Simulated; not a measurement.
# Phonon deformation potentials and film stress coefficient of the T2g Raman mode in diamond

## Problem

The Raman line of diamond is used to read the stress in films and coatings. This takes a coefficient that turns a line shift into gigapascals, and the coefficient depends on how the threefold T$_{2g}$ mode responds to strain along and across its polarisation.

A diamond crystal is strained equally along [100] and [010], by $\varepsilon_t$. Along the film normal [001] it takes the strain $\varepsilon_n$. The mode then splits into a singlet polarised along [001] and a doublet polarised in the plane. All frequencies were computed in the local density approximation (LDA) by linear response at the zone centre; the starting structure came from the Crystallography Open Database.

| quantity | symbol | value | unit | origin |
| --- | --- | --- | --- | --- |
| frequency of the triplet at rest | $\omega_0$ | 1322.6 | cm⁻¹ | computed [1] |
| cubic lattice constant of the unstrained cell, relaxed with LDA | $a_0$ | 3.5315 | Å | computed [2] |

[1] Computed: unnamed code, plane waves and PAW, LDA, linear response at the zone centre, on cells relaxed at the same level.

[2] Computed: unnamed code, plane waves and PAW, LDA.

In the strained cells the modes were told apart by their polarisation vectors. "Across" means in the film plane, "along" means along the normal, and tensile stress is positive.

Rows under biaxial strain in the (001) plane: singlet polarised along [001], doublet across it (computed: unnamed code, plane waves and PAW, LDA, linear response at the zone centre, on cells relaxed at the same level):

| ε across (%) | ε along (%) | σ (GPa, tension +) | singlet (cm⁻¹) | doublet (cm⁻¹) |
| --- | --- | --- | --- | --- |
| −1.000 | 0.271 | −12.582 | 1340.67 | 1348.42 |
| 1.000 | −0.268 | 11.703 | 1305.05 | 1296.50 |

A separate pair of cells was strained hydrostatically and serves as a test.

Volume series either side of rest (computed: unnamed code, plane waves and PAW, LDA, linear response at the zone centre, on cells relaxed at the same level):

| V/V₀ | ω (cm⁻¹) |
| --- | --- |
| 0.98 | 1349.96 |
| 1.02 | 1296.23 |

1. Find how the singlet and the doublet shift to first order in strain.
2. Obtain the deformation potentials $p$ and $q$, in units of $\omega_0^2$, from the two film cells.
3. Predict the mode Grüneisen parameter and test it on the two volumes.
4. Find the shift of the singlet for each GPa of in-plane stress and for each per cent of in-plane strain in a (001) film.

## Solution

### Splitting of the threefold mode

The first approximation is that strain changes the force constants linearly. Cubic symmetry then leaves three constants, $p$, $q$ and $r$. The shifts $\omega^2-\omega_0^2$ are the eigenvalues of a matrix with elements

$$
M_{xx}=p\,\varepsilon_{xx}+q(\varepsilon_{yy}+\varepsilon_{zz}),\qquad M_{xy}=2r\,\varepsilon_{xy},
$$

and their cyclic counterparts. A (001) film has no shear along the cube axes, so the matrix is diagonal and $r$ drops out; finding $r$ would take a strain with shear, which is not used here.

With $\tilde p=p/\omega_0^2$, $\tilde q=q/\omega_0^2$ and $\Lambda=(\omega^2-\omega_0^2)/\omega_0^2$, the singlet and doublet obey

$$
\Lambda_s=\tilde p\,\varepsilon_n+2\tilde q\,\varepsilon_t,\qquad
\Lambda_d=\tilde q\,\varepsilon_n+(\tilde p+\tilde q)\,\varepsilon_t .
$$

The frequency itself is $\omega=\omega_0\sqrt{1+\Lambda}$.

### Deformation potentials from opposite strains

Taking the row in tension minus the row in compression cancels the terms of even order. The linear laws hold for these differences:

$$
\Lambda_s^{(001)}=\frac{1305.05^2-1340.67^2}{1322.6^2}=-0.05387
$$

$$
\Lambda_d^{(001)}=\frac{1296.50^2-1348.42^2}{1322.6^2}=-0.07850
$$

The strain differences, with per cent turned into fractions, are

$$
\Delta\varepsilon_t=\frac{1.000-(-1.000)}{100}=0.02000,\qquad
\Delta\varepsilon_n=\frac{-0.268-0.271}{100}=-0.005390 .
$$

Subtracting the doublet law from the singlet law isolates $\tilde p-\tilde q$:

$$
\tilde p-\tilde q=\frac{\Lambda_s^{(001)}-\Lambda_d^{(001)}}{\Delta\varepsilon_n-\Delta\varepsilon_t}
=\frac{-0.05387+0.07850}{-0.005390-0.02000}=-0.970
$$

The singlet law then gives $\tilde q$:

$$
\tilde q=\frac{\Lambda_s^{(001)}-(\tilde p-\tilde q)\Delta\varepsilon_n}{\Delta\varepsilon_n+2\Delta\varepsilon_t}
=\frac{-0.05387-0.005228}{0.03461}
=\frac{-0.05910}{0.03461}=-1.71
$$

$$
\tilde p=-0.970-1.71=-2.68
$$

Both constants are negative: stretching softens the mode. A given strain along the polarisation acts more strongly than the same strain along one direction across it.

### Hydrostatic strain

When all three strains are equal, every mode has $\Lambda=(\tilde p+2\tilde q)\,\mathrm{Tr}\,\varepsilon/3$. For small strain $\mathrm{Tr}\,\varepsilon$ is the relative change of volume, and the relative change of frequency is $\Lambda/2$. Hence

$$
\gamma=-\frac{d\ln\omega}{d\ln V}=-\frac{\tilde p+2\tilde q}{6}
=-\frac{-2.68+2(-1.71)}{6}=1.02 .
$$

The two hydrostatic cells give directly

$$
\gamma=-\frac{\ln(1296.23/1349.96)}{\ln(1.02/0.98)}=1.02 .
$$

### Coefficients for a (001) film

In backscattering from a (001) face the selection rules pass only the singlet, so its shift is the one to use. The difference between the two film cells gives

$$
\frac{\Delta\omega_s}{\sigma}=\frac{1305.05-1340.67}{11.703-(-12.582)}=-1.47\ \mathrm{cm^{-1}/GPa}.
$$

For strain, $\Delta\omega\simeq\omega_0\Lambda/2$. With the factor 100 for per cent,

$$
\frac{\Delta\omega_s}{\varepsilon_\parallel}
=\frac{1322.6\times(-0.05387)}{2\times0.02000\times100}
=-17.8\ \mathrm{cm^{-1}\ per\ \%}.
$$

Here $\varepsilon_\parallel=\varepsilon_t$, and the accompanying strain along the normal is included. Compression in the plane raises the line; tension lowers it.

| quantity | by hand | reference | unit | hand value less reference |
| --- | --- | --- | --- | --- |
| mode Grüneisen parameter, against −Δ ln ω/Δ ln V of the two volumes | 1.02 | 1.02 (a) | – | 0 (+0.0 %) |
| frequency at rest, against measurement (context) | 1322.6 | 1332 (b) | cm⁻¹ | −9.4 (−0.7 %) |
| lattice constant of the unstrained cell, against measurement (context: the zero of strain) | 3.5315 | 3.5664 (c) | Å | −0.035 (−1.0 %) |

(a) Full calculation of the withheld runs, as in [1].

(b) Measured: "Recoil Implantation Using Gas-Phase Precursor Molecules" (2021, arXiv:2102.05153); 300 K; Raman line in photoluminescence spectrum, 532 nm excitation; electronic-grade diamond, ion irradiated and annealed; Known diamond Raman value quoted to assign a line seen at 573 nm in a photoluminescence spectrum of ion-irradiated diamond.

(c) Measured: "Superconductivity in diamond" (2004, arXiv:cond-mat/0404156); X-ray diffraction; undoped diamond, literature reference value; Literature comparison value quoted in a figure caption; measurement temperature and sample not stated.

### Reach of the test and of the coefficients

The two Grüneisen parameters agree within rounding. They come from the same level of calculation, and cubic symmetry requires them to be equal to first order, so the agreement confirms the numerical quality of the runs, not the accuracy of LDA. It also leaves the splitting untested. Adding the singlet law to twice the doublet law gives

$$
\Lambda_s+2\Lambda_d=(\tilde p+2\tilde q)(\varepsilon_n+2\varepsilon_t),
$$

so only the mean shift of the three modes enters $\gamma$.

The measured values in the comparison are literature values: the Raman line at 300 K, and an X-ray lattice constant whose temperature is not stated. The computed frequency at rest is only 0.7 % low, but this closeness rests partly on compensation. The computed lattice constant is 1.0 % short. By the hydrostatic law, stretching the cell to the measured size would lower the frequency by about 3 %, or roughly 40 cm⁻¹, and leave it some 50 cm⁻¹ below the measured line. Part of the difference in lattice constant, a few tenths of a per cent as a rough size, can be put down to the missing zero-point expansion; the usual overbinding of LDA can account for the rest. The harmonic approximation does not explain the low frequency at the measured size, since anharmonicity is expected to lower the real line. A force constant too soft at fixed volume is the likelier cause, though this is an inference.

For stress reading, the elastic stiffness matters as well as the phonon response. If the computed in-plane stiffness were 5 % too high, the stress coefficient would be about 5 % too small in magnitude. The coefficients have not been set against measured deformation potentials here and need calibration on a film of known stress before use.

### What the splitting says of the bonds

The hydrostatic agreement says little about diamond's bonding, but the sign of $\tilde p-\tilde q$ says more. Suppose that only central springs between nearest neighbours acted. Each bond direction $\mathbf n$ has $n_x^2=1/3$, so a strain along the cube axes lengthens all four bonds equally, by the fraction $\mathrm{Tr}\,\varepsilon/3$. The change of spring constant and the tension in the bonds then shift all three modes alike. Only the turning of the bonds splits them:

$$
\frac{\delta(n_x^2)}{n_x^2}=2\varepsilon_{xx}-\frac{2}{3}\mathrm{Tr}\,\varepsilon .
$$

Since the direct spring term in $\omega^2$ for motion along $x$ is proportional to $n_x^2$, this model gives $\tilde p-\tilde q=+2$. The computed value is close to $-1$. Central springs between neighbours therefore give the wrong sign, however their stiffness varies with length. Forces that depend on bond angles, or reach beyond nearest neighbours, must outweigh the turning of the bonds. In a crystal held by directional covalent bonds, the angular forces are the natural candidate.

Wall times in the study that this comes from, which may hold more runs than are used here (LDA, C, 2 atoms, cutoff 420 eV), on shared hosts:

| run | k-mesh | hardware | runs | wall time |
| --- | --- | --- | --- | --- |
| cell relaxation | 10×10×10 | 4 threads of Arm Neoverse N1 | 1 | 1.1 s |
| cell relaxation | 12×12×12 | 4 threads of Arm Neoverse N1 | 18 | 0.82 to 5 s each |
| DFPT phonons | 12×12×12 | 4 threads of Arm Neoverse N1 | 17 | 9.8 to 30 s each |
| cell relaxation | 10×10×10 | 4 threads of AMD EPYC 7B13 (Zen 3) | 1 | 0.67 s |
| cell relaxation | 12×12×12 | 4 threads of AMD EPYC 7B13 (Zen 3) | 2 | 0.48 to 0.58 s each |
| DFPT phonons and Raman tensors | 12×12×12 | 4 threads of AMD EPYC 7B13 (Zen 3) | 1 | 21 s |
| SCF | 12×12×12 | 4 threads of AMD EPYC 7B13 (Zen 3) | 9 | 0.25 to 0.27 s each |
| DFPT phonons | 12×12×12 | 4 threads of AMD EPYC 7B13 (Zen 3) | 9 | 4.7 to 5.1 s each |
